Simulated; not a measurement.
**Collinear magnetic orders of BaMn2As2**

Does BaMn2As2 prefer parallel or opposed moments?

Calculated with an electronic-structure code; PBEsol; plane-wave spin-polarised DFT, collinear, default PAW files, self-consistent single point.

The experiments to compare with:

For BaMn2As2, tetragonal ThCr2Si2-type (bulk crystal), “Pressure Induced Metallization of BaMn2As2” (2011, arxiv:1110.4969) quotes earlier work: moment (local ordered moment per Mn) about 3.88 μB [literature value quoted in the introduction, from another sample].

### 1. The structure

It takes space group I4/mmm (No. 139, tetragonal). The conventional cell has a = 4.264 Å, b = 4.264 Å, c = 13.381 Å, α = 90.00°, β = 90.00°, γ = 90.00°. Nearest to Ba lie 8 As at 3.54 Å. Nearest to Mn lie 4 As at 2.61 Å. Nearest to As lie 4 Mn at 2.61 Å and 4 Ba at 3.54 Å. Farther neighbours are not listed.

### 2. Order 1, typed as ferro ++

A self-consistent run from these starting moments shows which magnetic state they lead to.

All moments start parallel, the simplest order.

The input, input.yaml:

```yaml
crystal:
  lattice:
    - [-2.1318397545, 2.1318397545, 6.6904855244]
    - [2.1318397545, -2.1318397545, 6.6904855244]
    - [2.1318397545, 2.1318397545, -6.6904855244]
  atoms:
    - { symbol: Ba, position: [0.0, 0.0, 0.0] }
    - { symbol: Mn, position: [0.75, 0.25, 0.5], spin: 3.5 }
    - { symbol: Mn, position: [0.25, 0.75, 0.5], spin: 3.5 }
    - { symbol: As, position: [0.63807672, 0.63807672, 0.0] }
    - { symbol: As, position: [0.36192328, 0.36192328, 0.0] }
magnetization:
  spin_polarized: true
kpoints:
  mp_grid: { grid: [14, 14, 14] }
hamiltonian:
  xc: pbesol
scf:
  occupations: { method: fermi_dirac, width: 0.1 }
  lower_state_search: "off"
checkpoint:
  write: ground.run
  compress: false
  write_wavefunctions: false
  write_every: 100000
output:
  write_density: true
  write_potential: true
  elf: true
  volumetric_format: npy
```

Run with:

```sh
dft run input.yaml --threads 4 --pin off --max-ram 8192MiB --backend cpu --events-out ev --progress --plain --runs-dir out
```

Numbers of over 12 decimals in the logs are rounded to 6 here.

Output:

```text
basis.fft_grid_basis auto: the FFT boxes are laid along the combinations [[1, -1, 0], [0, 1, 0], [1, 0, 1]] of the cell's own vectors, 6.030, 7.338 and 4.264 Å long. The dense box has 45×50×30 points. Along the cell's own vectors, as sized, it would have 50×50×50, 1.85 times as many. Of the 16 symmetry operations that the crystal satisfies within crystal.symmetry.tolerance (time reversal apart; of a slab, those that  [...]
Engine: dft, aarch64-unknown-linux-gnu
Pseudopotentials: kind: paw
Pseudopotential: Ba, paw, valence charge 10, recommended cutoff 420 eV (normal), Ba.paw
Pseudopotential: Mn, paw, valence charge 15, recommended cutoff 420 eV (normal), Mn.paw
Pseudopotential: As, paw, valence charge 15, recommended cutoff 420 eV (normal), As.paw
Functional definition: PBEsol
  exchange = pbesol_x
  correlation = pbesol_c
Crystal: 5 atoms, lattice volume = 121.626 Å³
Basis set: ecut = 420 eV, 2383 PW (Γ), FFT grids on a1−a2, a2, a1+a3
Bands: 47, of which v1, the nominal top of the filled ones, is band 35 counted from 1 (34 counted from 0)
Symmetry: 16 space group operations
Space group: I4/mmm (ITA 139), of the structure as read, at distance tolerance 5.0e-5 Å
Magnetic group: BNS 139.531 (UNI 1191), of the structure as read, at distance tolerance 5.0e-5 Å
k-points: 244 of 2744
Non-local potential: Ba, projectors of the file, l = 0: 3, l = 1: 2, l = 2: 2, l = 3: 2
Non-local potential: Mn, projectors of the file, l = 0: 3, l = 1: 2, l = 2: 3, l = 3: 1
Non-local potential: As, projectors of the file, l = 0: 2, l = 1: 2, l = 2: 3, l = 3: 1
PAW form: soft (Blöchl's): semilocal exchange-correlation on the pseudo side does not see the compensation charge
PAW frozen core: Ba, regenerated for the run's functional, and the local potential with it (the file was generated under x = pbe(κ = 0.804, μ = 0.219515), c = pbe(β = 0.066725))
PAW frozen core: Mn, regenerated for the run's functional, and the local potential with it (the file was generated under x = pbe(κ = 0.804, μ = 0.219515), c = pbe(β = 0.066725))
PAW frozen core: As, regenerated for the run's functional, and the local potential with it (the file was generated under x = pbe(κ = 0.804, μ = 0.219515), c = pbe(β = 0.066725))
PAW one-centre angular grid: Ba, 194 points (default); XC on 64 Gauss nodes
PAW one-centre angular grid: Mn, 590 points (default); XC on 64 Gauss nodes
PAW one-centre angular grid: As, 590 points (default); XC on 64 Gauss nodes
Initial density: superposition of atomic densities (chi_scale 0.1, normalization cell, long waves kept (reshape's long-wave potential 0.03 eV rms))
Starting moments: Σ|m| = 7 μB on 2 of 5 sites
Initial wavefunctions: pseudopotential atomic-orbital guess
Functional: x = pbesol(κ = 0.804, μ = 0.123457), c = pbesol(β = 0.046)
SCF iter   1: F=—  HF=-23230.070395 eV  |F-HF|=—  |Δ(HF+E_count)|=         —  Δρ=4.78e-2 (↑4.47e-2 ↓4.78e-2)  dr2=1.38e1  dr2_m=5.41e-2  M=6.137 μB ∫|m|=6.698 μB  β_m=0.30  ethr=3.10e-3  ⟨swp⟩=10.2  Hψ=107889  notcnv=0  defer=65
preconditioner: auto → Kerker (q_TF=auto, 2.488 Å⁻¹)  [metal: Δε(μ)=0.000 eV  Ē_g=8.091 eV  σ=0.100 eV  W_gap=0.00  n_scr=32 (ndim 8)  ℏωp=19.0 eV  f_vac=0.000  D(μ)=5.34/eV (n_scr^D=50)]
spin=Collinear: Kerker preconditioning applied to the charge; magnetization (m = ρ↑ − ρ↓) channel mixes plain (no charge-response kernel on spin).
SCF iter   2: F=—  HF=-23228.693367 eV  |F-HF|=—  |Δ(HF+E_count)|=    1.38e0  Δρ=2.24e-2 (↑1.48e-2 ↓2.24e-2)  dr2=2.38e0  dr2_m=6.77e-2  M=7.082 μB ∫|m|=7.500 μB  β_m=0.30  ethr=3.10e-3  ⟨swp⟩=3.0  Hψ=51887  notcnv=0  defer=669
Mixer restart at iter 2: flushing history
spin-set hold released at iteration 2 (the charge has settled, or the pull on large starting moments outlasts its swing): the magnetisation degrees of freedom join the quasi-Newton model from the next iteration; the mixer history was flushed
SCF iter   3: F=—  HF=-23228.400337 eV  |F-HF|=—  |Δ(HF+E_count)|=   2.93e-1  Δρ=1.41e-2 (↑1.41e-2 ↓1.18e-2)  dr2=9.29e-1  dr2_m=7.62e-2  M=7.113 μB ∫|m|=7.535 μB  β_m=0.40  ethr=3.10e-3  ⟨swp⟩=3.1  Hψ=34482  notcnv=0  defer=487
SCF iter   4: F=—  HF=-23228.239271 eV  |F-HF|=—  |Δ(HF+E_count)|=   1.61e-1  Δρ=1.23e-2 (↑7.76e-3 ↓1.23e-2)  dr2=4.77e-1  dr2_m=6.43e-2  M=7.359 μB ∫|m|=7.761 μB  β_m=0.40  ethr=1.33e-3  ⟨swp⟩=3.1  Hψ=30515  notcnv=0  defer=485
SCF iter   5: F=—  HF=-23228.152696 eV  |F-HF|=—  |Δ(HF+E_count)|=   8.66e-2  Δρ=7.14e-3 (↑4.28e-3 ↓7.14e-3)  dr2=1.23e-1  dr2_m=2.84e-2  M=7.614 μB ∫|m|=8.001 μB  β_m=0.73  ethr=6.81e-4  ⟨swp⟩=3.6  Hψ=42207  notcnv=0  defer=500
SCF iter   6: F=—  HF=-23228.140348 eV  |F-HF|=—  |Δ(HF+E_count)|=   1.23e-2  Δρ=8.91e-4 (↑7.57e-4 ↓8.91e-4)  dr2=9.40e-3  dr2_m=3.81e-5  M=7.794 μB ∫|m|=8.170 μB  β_m=0.66  ethr=1.75e-4  ⟨swp⟩=3.2  Hψ=41589  notcnv=0  defer=523
SCF iter   7: F=—  HF=-23228.137806 eV  |F-HF|=—  |Δ(HF+E_count)|=   2.54e-3  Δρ=6.78e-4 (↑4.04e-4 ↓6.78e-4)  dr2=1.90e-3  dr2_m=1.43e-4  M=7.773 μB ∫|m|=8.153 μB  β_m=0.83  ethr=1.34e-5  ⟨swp⟩=2.0  Hψ=39057  notcnv=0  defer=520
SCF iter   8: F=—  HF=-23228.137580 eV  |F-HF|=—  |Δ(HF+E_count)|=   2.26e-4  Δρ=4.21e-4 (↑4.21e-4 ↓2.73e-4)  dr2=1.25e-3  dr2_m=1.27e-5  M=7.767 μB ∫|m|=8.147 μB  β_m=0.92  ethr=2.71e-6  ⟨swp⟩=2.4  Hψ=31604  notcnv=0  defer=520
SCF iter   9: F=—  HF=-23228.137492 eV  |F-HF|=—  |Δ(HF+E_count)|=   8.85e-5  Δρ=2.91e-4 (↑2.91e-4 ↓1.47e-4)  dr2=3.07e-4  dr2_m=6.45e-6  M=7.756 μB ∫|m|=8.138 μB  β_m=0.96  ethr=1.79e-6  ⟨swp⟩=1.1  Hψ=22565  notcnv=0  defer=520
SCF iter  10: F=—  HF=-23228.137456 eV  |F-HF|=—  |Δ(HF+E_count)|=   3.58e-5  Δρ=3.03e-5 (↑2.35e-5 ↓3.03e-5)  dr2=2.90e-6  dr2_m=5.22e-7  M=7.750 μB ∫|m|=8.132 μB  β_m=0.98  ethr=4.38e-7  ⟨swp⟩=2.0  Hψ=31291  notcnv=0  defer=516
SCF iter  11: F=—  HF=-23228.137474 eV  |F-HF|=—  |Δ(HF+E_count)|=   1.87e-5  Δρ=7.04e-6 (↑5.67e-6 ↓7.04e-6)  dr2=1.41e-7  dr2_m=2.30e-8  M=7.749 μB ∫|m|=8.131 μB  β_m=0.99  ethr=4.14e-9  ⟨swp⟩=2.0  Hψ=37552  notcnv=0  defer=516
SCF iter  12: F=-23228.137475 eV  HF=-23228.137475 eV  |F-HF|=3.57e-9  |Δ(HF+E_count)|=   5.34e-8  Δρ=2.61e-6 (↑2.61e-6 ↓2.52e-6)  dr2=1.37e-8  dr2_m=4.90e-9  M=7.748 μB ∫|m|=8.131 μB  ethr=1.43e-10  ⟨swp⟩=11.7  Hψ=93166  notcnv=0
SCF 1 converged in 12 iterations: F = -23228.137475 eV  dr2 = 1.37e-8
  greatest PAW one-centre occupation: 1.002 electrons in one spin orbital (limit 2), on the Mn atom at site 2 (counted from 0), in its partial waves of l = 1
SCF converged after 12 iterations
Magnetization: 7.7485 μB (38.8742 up, 31.1258 down)
Absolute magnetization: 8.1329 μB (∫|ρ↑−ρ↓|, with the PAW one-centre terms)
Spin contamination: 0.2445 ħ² per cell (⟨S²⟩ above its minimum at these occupations)
Per-site moments (μB) at R_I (Å): [(0.048883, 1.458589), (3.588482, 1.074693), (3.588482, 1.074693), (-0.063431, 1.074693), (-0.063431, 1.074693)]
Free energy (F): -23228.137475 eV
Harris-Foulkes:  -23228.137475 eV  (|F-HF|=3.57e-9)
Internal energy: -23227.988077 eV  (E = F + TS)
E sigma→0 (E₀):  -23228.062776 eV
Entropy (-TS):   -0.149398 eV (-29.880 meV/atom)
Fermi energy:    10.135345 eV
--- Per-component energies (eV) ---
  E_band       = -1117.347607
  E_kinetic    = 974.646748
  E_local      = -10061.374022  (includes V_loc(G=0)·N_el)
  E_nonlocal   = -777.520552
  E_hartree    = 4755.035545
  E_xc         = -544.637595
  E_vxc        = -577.261468  (∫ρ·V_xc dr)
  E_paw        = -11277.285579  (= ΣΔE_a)
  E_vpaw       = -185.909115  (= ΣTr[D̂ρ^β])
  E_aug_tail   = -0.000008  (compensation charges beyond the density's cutoff)
  E_ewald      = -6299.276205
  E_core_change = 2.423591  (= ΣΔE_core)
  E_smearing   = -0.149398  (= −TS)
  E_closure    = 0.000000  (closes the sum)
  Σ components = -23228.137475   (vs F -23228.137475, Δ=0.00e0)
--- Band table (eV; the first three rows and the last of 488) ---
  k-point 0 ↑: bands = [... 31 lower, 7.7888, 7.8234, 8.4495, 8.7799, 8.7799, 9.0204, 10.5129, 11.0821, ... 8 higher]
  k-point 1 ↑: bands = [... 31 lower, 7.8062, 7.8342, 8.4121, 8.5511, 8.7096, 9.1518, 10.2851, 10.5430, ... 8 higher]
  k-point 2 ↑: bands = [... 31 lower, 7.8116, 7.8422, 8.2713, 8.3120, 8.5258, 9.2388, 9.9633, 10.0513, ... 8 higher]
  k-point 243 ↓: bands = [... 31 lower, 9.8667, 10.1190, 11.2859, 11.6927, 11.6927, 12.0064, 12.1827, 12.5036, ... 8 higher]
```

It took 68 s on 4 threads of Arm Neoverse V1, shared host; peak memory 1.8 GiB.

Reading the cycles: dr2 is the Hartree energy of the density residual (eV), the measure of convergence; HF is the Harris–Foulkes estimate of the energy, which meets the free energy F at convergence.

Site moment by atom:

```
atom  site moment (μB)
 Ba1              0.05
 Mn2              3.59
 Mn3              3.59
 As4             -0.06
 As5             -0.06
```

The run ends ferromagnetic, with moments up to 3.59 μB.

Spin density in the ac plane of the conventional cell at fractional y = 0.000, with atoms of Ba and Mn and As within 0.2 Å of it.

Ten even steps from '_' (0.0 e/Å³) to '@' (5.1 e/Å³), each cell a mean:
```
____________________________
____________________________
____________________________
____________________________
____________....____________
__________::##@@==..________
__________..++**--__________
____________________________
____________________________
____________________________
____________________________
____________________________
____________________________
____________________________
____________________________
____________________________
____________....____________
__________::##@@==..________
__________..++**--__________
____________________________
____________________________
____________________________
____________________________
____________________________
```
Columns run along a (4.3 Å), rows up along c (13.4 Å), edges of the conventional cell, whose origin can differ from the input's. Atoms in or near the plane, at fractional coordinates: Ba at (0.00, 0.00), Mn at (0.50, 0.75), Mn at (0.50, 0.25), As at (0.00, 0.64), As at (0.00, 0.36).

Valence density in the ac plane of the conventional cell at fractional y = 0.000, with atoms of Ba and Mn and As within 0.2 Å of it. It is the smooth field of the valence electrons, not physical close to the nuclei.

Ten steps, logarithmic in the rise over the least value, from '_' (0 e/Å³) to '@' (26 e/Å³), each cell a mean:
```
------::..__________..------
--::::..______________..::--
____________________________
____________________________
________..::====--..________
______..::**%%@@##==..______
........::++##%%##==........
**++--......::::::....::--**
@@%%==::..________....--**@@
**++--..____________..::==**
......__________________....
____________________________
____________________________
::::....______________....::
%%**--....__________..::++##
@@##==::..________....--**%%
==--::....::====--::..::::==
........--**%%@@##==::......
________::++##%%##==..______
__________..::::::..________
____________________________
....____________________....
----::..____________..::----
::----::..__________::----::
```
Columns run along a (4.3 Å), rows up along c (13.4 Å), edges of the conventional cell, whose origin can differ from the input's. Atoms in or near the plane, at fractional coordinates: Ba at (0.00, 0.00), Mn at (0.50, 0.75), Mn at (0.50, 0.25), As at (0.00, 0.64), As at (0.00, 0.36).

ELF in the ac plane of the conventional cell at fractional y = 0.000, with atoms of Ba and Mn and As within 0.2 Å of it. It is the smooth field of the valence electrons, not physical close to the nuclei.

Values, 24 rows by 14 columns, each cell a mean:
```
0.31 0.56 0.83 0.78 0.43 0.10 0.04 0.04 0.05 0.22 0.62 0.83 0.74 0.40
0.80 0.77 0.66 0.40 0.15 0.06 0.08 0.09 0.07 0.08 0.25 0.53 0.73 0.79
0.29 0.23 0.15 0.09 0.09 0.13 0.16 0.17 0.15 0.11 0.08 0.11 0.19 0.27
0.07 0.08 0.11 0.14 0.16 0.17 0.16 0.16 0.17 0.17 0.16 0.13 0.10 0.08
0.18 0.18 0.18 0.16 0.16 0.22 0.33 0.37 0.29 0.18 0.15 0.17 0.18 0.18
0.35 0.33 0.26 0.16 0.22 0.50 0.75 0.81 0.65 0.36 0.16 0.20 0.30 0.34
0.54 0.54 0.49 0.31 0.22 0.42 0.65 0.71 0.56 0.30 0.22 0.40 0.53 0.54
0.39 0.49 0.60 0.57 0.38 0.23 0.23 0.24 0.22 0.27 0.48 0.61 0.57 0.44
0.22 0.32 0.58 0.67 0.60 0.39 0.21 0.18 0.28 0.50 0.65 0.65 0.47 0.23
0.47 0.57 0.68 0.70 0.61 0.38 0.20 0.16 0.27 0.50 0.67 0.70 0.64 0.51
0.67 0.66 0.64 0.55 0.38 0.19 0.09 0.07 0.12 0.27 0.47 0.60 0.66 0.66
0.32 0.31 0.27 0.20 0.12 0.06 0.04 0.03 0.05 0.09 0.16 0.24 0.29 0.32
0.44 0.43 0.38 0.29 0.18 0.09 0.04 0.04 0.06 0.12 0.23 0.34 0.40 0.44
0.67 0.69 0.69 0.64 0.47 0.26 0.12 0.10 0.17 0.35 0.56 0.67 0.69 0.68
0.35 0.47 0.64 0.69 0.63 0.41 0.22 0.18 0.29 0.52 0.67 0.68 0.58 0.39
0.23 0.34 0.58 0.65 0.56 0.34 0.19 0.16 0.24 0.44 0.62 0.64 0.48 0.25
0.48 0.55 0.60 0.50 0.30 0.24 0.33 0.37 0.29 0.24 0.39 0.57 0.58 0.51
0.50 0.49 0.41 0.24 0.23 0.49 0.75 0.81 0.65 0.35 0.19 0.32 0.47 0.50
0.28 0.27 0.22 0.15 0.20 0.43 0.65 0.71 0.57 0.31 0.15 0.18 0.25 0.28
0.14 0.15 0.17 0.17 0.16 0.18 0.23 0.24 0.20 0.16 0.16 0.17 0.16 0.15
0.07 0.07 0.08 0.12 0.15 0.17 0.17 0.17 0.17 0.16 0.13 0.10 0.08 0.07
0.49 0.41 0.27 0.13 0.08 0.10 0.14 0.15 0.12 0.09 0.09 0.18 0.33 0.46
0.75 0.80 0.77 0.55 0.23 0.07 0.06 0.07 0.06 0.11 0.37 0.68 0.81 0.78
0.14 0.41 0.80 0.81 0.50 0.12 0.03 0.03 0.05 0.26 0.68 0.85 0.67 0.23
```
Columns run along a (4.3 Å), rows up along c (13.4 Å), edges of the conventional cell, whose origin can differ from the input's. Atoms in or near the plane, at fractional coordinates: Ba at (0.00, 0.00), Mn at (0.50, 0.75), Mn at (0.50, 0.25), As at (0.00, 0.64), As at (0.00, 0.36).

### 3. Order 2, typed as antiferro +−

Now an order with opposed moments, at the same cutoff and smearing.

input.yaml, the sections that differ from step 2:

```yaml
crystal:
  lattice:
    - [-2.1318397545, 2.1318397545, 6.6904855244]
    - [2.1318397545, -2.1318397545, 6.6904855244]
    - [2.1318397545, 2.1318397545, -6.6904855244]
  atoms:
    - { symbol: Ba, position: [0.0, 0.0, 0.0] }
    - { symbol: Mn, position: [0.75, 0.25, 0.5], spin: 3.5 }
    - { symbol: Mn, position: [0.25, 0.75, 0.5], spin: -3.5 }
    - { symbol: As, position: [0.63807672, 0.63807672, 0.0] }
    - { symbol: As, position: [0.36192328, 0.36192328, 0.0] }
# magnetization, kpoints, hamiltonian, scf, checkpoint: as in step 2
# output: removed
```

Output:

```text
[...]
Crystal: 5 atoms, lattice volume = 121.626 Å³
Basis set: ecut = 420 eV, 2383 PW (Γ), FFT grids on a1+a3, a2+a3, a3
Bands: 47, of which v1, the nominal top of the filled ones, is band 35 counted from 1 (34 counted from 0)
Symmetry: 8 space group operations
[...]
k-points: 244 of 2744 (time reversal used)
[...]
Starting moments: Σ|m| = 7 μB on 2 of 5 sites
Starting magnetic order: antiferromagnet; an inversion exchanges its spin sublattices: spin-degenerate at every k-point
[...]
SCF iter   1: F=—  HF=-23230.360986 eV  |F-HF|=—  |Δ(HF+E_count)|=         —  Δρ=4.25e-2 (↑4.25e-2 ↓4.25e-2)  dr2=1.16e1  dr2_m=2.78e-2  M=-0.000 μB ∫|m|=6.925 μB  β_m=0.30  ethr=3.10e-3  ⟨swp⟩=9.6  Hψ=107193  notcnv=0  defer=280
[...]
SCF iter  15: F=-23228.832617 eV  HF=-23228.832617 eV  |F-HF|=1.24e-8  |Δ(HF+E_count)|=  5.13e-10  Δρ=1.40e-6 (↑1.37e-6 ↓1.40e-6)  dr2=9.14e-9  dr2_m=4.09e-11  M=-0.000 μB ∫|m|=8.206 μB  ethr=3.46e-11  ⟨swp⟩=2.0  Hψ=66593  notcnv=0
SCF 1 converged in 15 iterations: F = -23228.832617 eV  dr2 = 9.14e-9
[...]
SCF converged after 15 iterations
an eigenvalue changed by more than its tolerance at an iteration that met the thresholds in force, so the SCF went on 1 time: the last check found none over its tolerance
Magnetization: -0.0000 μB (35.0000 up, 35.0000 down)
Absolute magnetization: 8.2113 μB (∫|ρ↑−ρ↓|, with the PAW one-centre terms)
[...]
Per-site moments (μB) at R_I (Å): [(5.480529740512033e-8, 1.458589), (3.671024, 1.074693), (-3.671025, 1.074693), (3.521332150252324e-7, 1.074693), (3.521332154741677e-7, 1.074693)]
Free energy (F): -23228.832617 eV
[...]
Internal energy: -23228.813290 eV  (E = F + TS)
E sigma→0 (E₀):  -23228.822954 eV
Entropy (-TS):   -0.019328 eV (-3.866 meV/atom)
Fermi energy:    10.190709 eV
[...]
```

The job ended after 2.1 min (4 threads; peak memory 1.9 GiB; 8.3 min of CPU time).

Site moment by atom:

```
atom  site moment (μB)
 Ba1              0.00
 Mn2              3.67
 Mn3             -3.67
 As4              0.00
 As5              0.00
```

The run ends antiferromagnetic, with moments up to 3.67 μB, 139 meV an atom below the first run in free energy.

(Continued in part 2 of 2.)

[Logs and program files are shortened in this print: banners, set-up blocks, solver, clock and traceback lines can be left out without a mark of their own.]

[Logs are printed without paths, hosts, clocks, repeated set-up lines and the standing remarks that a program may print on its own settings, such as how far it seeks lower states.]

[Hosts, paths, dates, database ids (printed as entryN), source tags and the programs' standing remarks are cut or masked in the printed files.]

[Where a cell is said to come from a database of computed structures, the database is the Materials Project.]
